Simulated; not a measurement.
# EuS: which magnetic order is lowest

Wanted: the moments of EuS and the energy of each order that was tried.

Main program and level: unnamed code; PBE with U = 6 eV on Eu f; plane-wave spin-polarised DFT, collinear, PAW, self-consistent single point; PAW set soft_1.

The database entry behind the starting cell differs from later determinations by our own check (0.1 to 0.3 % short, probably kX units), so it need not match the best structure at ambient conditions.

**1. Starting point**

It takes space group Fm-3m (No. 225, cubic). Conventional cell: a = 5.957 Å, b = 5.957 Å, c = 5.957 Å, α = 90.00°, β = 90.00°, γ = 90.00°. Nearest to Eu lie 6 S at 2.98 Å. Nearest to S lie 6 Eu at 2.98 Å. Farther neighbours and most contacts between anions are not listed.

**2. Run 1 (ferro +)**

The first start has every moment pointing the same way.

Contents of input.yaml:

```yaml
crystal:
  lattice:
    - [0.0, 2.9785, 2.9785]
    - [2.9785, 0.0, 2.9785]
    - [2.9785, 2.9785, 0.0]
  atoms:
    - { symbol: Eu, position: [0.0, 0.0, 0.0], spin: 7.0 }
    - { symbol: S, position: [0.5, 0.5, 0.5] }
magnetization:
  spin_polarized: true
kpoints:
  mp_grid: { grid: [8, 8, 8] }
hamiltonian:
  xc: pbe
  hubbard:
    sites: [{ species: Eu, l: f, u_eff: 6.0 }]
    projectors: ortho-atomic
  pseudopotentials: { kind: paw, paw: { folder: soft_1 } }
scf:
  occupations: { method: fermi_dirac, width: 0.05 }
  lower_state_search: "off"
checkpoint:
  write: ground.run
  compress: false
  write_wavefunctions: false
  write_every: 100000
output:
  write_density: true
  write_potential: true
  elf: true
  volumetric_format: npy
```

Started as:

```sh
> dft run input.yaml --threads 4 --pin off --max-ram 8192MiB --backend cpu --events-out ev --progress --plain --runs-dir out
```

The runs that follow: order 2, typed as antiferro q=(0,1/2,1/2) +−; start 3: antiferro q=(0,0,1/2) +−; ranking; check by the couplings. Settings of the main run: cutoff 420 eV, 8×8×8 k-mesh, Fermi-Dirac occupations, smearing width 0.05 eV, search for lower states off, start orbitals atoms, PAW set soft 1.

What does the calculation give for the largest site moment in that state and net moment a cell in that state?

The site moments add up to 6.81 μB, near the cell's 7.00 μB; the rest lies between the atoms. Of the runs that finished, the ferromagnetic state from the start «ferro +» lies lowest, with moments up to 6.87 μB, 4.6 meV a magnetic atom below the next, an antiferromagnetic state. The moments on Eu change by no more than 1 % between the orders, so they keep their size.

| Quantity | Value |
| --- | --- |
| lowest state found | ferromagnetic (started as ferro +) |
| largest site moment in that state | 6.87 μB |
| net moment a cell in that state | 7 μB |
| next state | antiferromagnetic, 4.57 meV a magnetic atom higher |

The couplings rank the orders as the self-consistent runs do; the largest miss is 0.897 meV, on an order at 7.27 meV.

Measured cost of this study's runs, whether or not they are used above (PBE+U, spin-polarised, EuS, cutoff 420 eV), all on 4 threads of Arm Neoverse N1, shared host:

| run | atoms | k-mesh | wall time |
| --- | --- | --- | --- |
| SCF | 2 | 8×8×8 | 2.8 s |
| SCF | 4 | 8×4×8 | 8.4 s |
| SCF | 4 | 8×8×4 | 5.5 s |
| SCF, exchange couplings and bands, from a saved state | 2 | 8×8×8 | 1.7 min |

Each time is that of one step. Some steps read the files of earlier runs, which need not all be listed here.

[Logs and program files are shortened in this print: banners, set-up blocks, solver, clock and traceback lines can be left out without a mark of their own.]

[Logs are printed without paths, hosts, clocks, repeated set-up lines and the standing remarks that a program may print on its own settings, such as how far it seeks lower states.]

[Hosts, paths, dates, database ids (printed as entryN), source tags and the programs' standing remarks are cut or masked in the printed files.]

[Where a cell is said to come from a database of computed structures, the database is the Materials Project.]
